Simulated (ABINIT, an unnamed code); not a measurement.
Y2CN2O2 (P-3m1), treated twice.

The structure is trigonal, space group P-3m1 (No. 164). Conventional cell: a = 3.699 Å, b = 3.699 Å, c = 8.169 Å, α = 90.00°, β = 90.00°, γ = 120.00°. Nearest to Y lie 4 O at 2.22 to 2.29 Å and 3 N at 2.56 Å. C has 2 N at 1.23 Å nearest. Nearest to N lie 1 C at 1.23 Å and 3 Y at 2.56 Å. O has 4 Y at 2.22 to 2.29 Å nearest. Farther neighbours and most contacts between anions are not listed.

```cif
data_structure
_symmetry_space_group_name_H-M 'P 1'
_symmetry_Int_Tables_number 1
_cell_length_a 3.6990
_cell_length_b 3.6990
_cell_length_c 8.1689
_cell_angle_alpha 90.000
_cell_angle_beta 90.000
_cell_angle_gamma 120.000
_cell_volume 96.80
loop_
_atom_site_label
_atom_site_type_symbol
_atom_site_fract_x
_atom_site_fract_y
_atom_site_fract_z
_atom_site_occupancy
Y1 Y 0.33333 0.66667 0.67752 1
Y2 Y 0.66667 0.33333 0.32248 1
C3 C 0.00000 0.00000 0.00000 1
N4 N 0.00000 0.00000 0.15015 1
N5 N 0.00000 0.00000 0.84985 1
O6 O 0.33333 0.66667 0.39666 1
O7 O 0.66667 0.33333 0.60334 1
```

The cell and positions are those that the Materials Project relaxed with its own functionals (PBE, PBE+U or r2SCAN), kept fixed.

The first (ABINIT, G0W0 on LDA, norm-conserving files, 3×3×1 mesh, 88 bands, screening to 114.3 eV, Godby-Needs plasmon pole) moved the gap on the mesh from 3.73 eV to 5.19 eV.

What gap does the second give (ABINIT, G0W0 on LDA, norm-conserving files, 3×3×1 mesh, 181 bands, screening to 176.9 eV, Godby-Needs plasmon pole)?

5.32 eV, that is +0.13 eV from the first. More bands and a higher cutoff deepen the correlation part, unequally for the two edges.

In the G0W0 run levels were corrected at 1 k point alone, so a gap called «on the mesh» is the least over those, and an edge elsewhere would be missed.

The 3×3×1 mesh is coarse for this cell, which bears on the long-range parts of exchange and screening.

Wall times in the study that this comes from, which may hold more runs than are used here (ABINIT, LDA, Y2CN2O2, 7 atoms, cutoff 37 Ha), on shared hosts:

| run | k-mesh | bands | screening cutoff | frequencies | hardware | wall time |
| --- | --- | --- | --- | --- | --- | --- |
| SCF | 6×6×4 | – | – | – | 4 MPI ranks of Intel Xeon Platinum 8488C (Sapphire Rapids) | 66 s |
| states at fixed density | 3×3×1 | 199 | – | – | 3 MPI ranks of Intel Xeon Platinum 8488C (Sapphire Rapids) | 59 s |
| screening | 3×3×1 | 88 | 4.2 Ha | plasmon pole | 4 MPI ranks of Intel Xeon Platinum 8488C (Sapphire Rapids) | 14 s |
| G0W0 self-energy | 3×3×1 | 88 | 4.2 Ha | plasmon pole | 4 MPI ranks of Intel Xeon Platinum 8488C (Sapphire Rapids) | 4.8 s |
| screening | 3×3×1 | 181 | 6.5 Ha | plasmon pole | 4 MPI ranks of Intel Xeon Platinum 8488C (Sapphire Rapids) | 33 s |
| G0W0 self-energy | 3×3×1 | 181 | 6.5 Ha | plasmon pole | 4 MPI ranks of Intel Xeon Platinum 8488C (Sapphire Rapids) | 11 s |

Each time is that of one step. Some steps read the files of earlier runs, which need not all be listed here.

[Paths, hosts, dates, memory and timing lines, banners, echoed tables and standing remarks are left out of the program output.]

[Logs are printed without paths, hosts, clocks, repeated set-up lines and the standing remarks that a program may print on its own settings, such as how far it seeks lower states.]

[Runs of the session that timed out or met a known fault of the program may be left out.]

[Hosts, paths, dates, database ids (printed as entryN), source tags and the programs' standing remarks are cut or masked in the printed files.]

[G0W0 gaps are taken among the corrected bands and points alone; a level outside them can change the order at an edge.]

[Where the unnamed code stands beside ABINIT at settings called matched, ABINIT's density can come from a denser mesh and the files from another edition; pairs whose starting gaps differed by over 0.03 eV were left out, so agreement reads better than it is.]
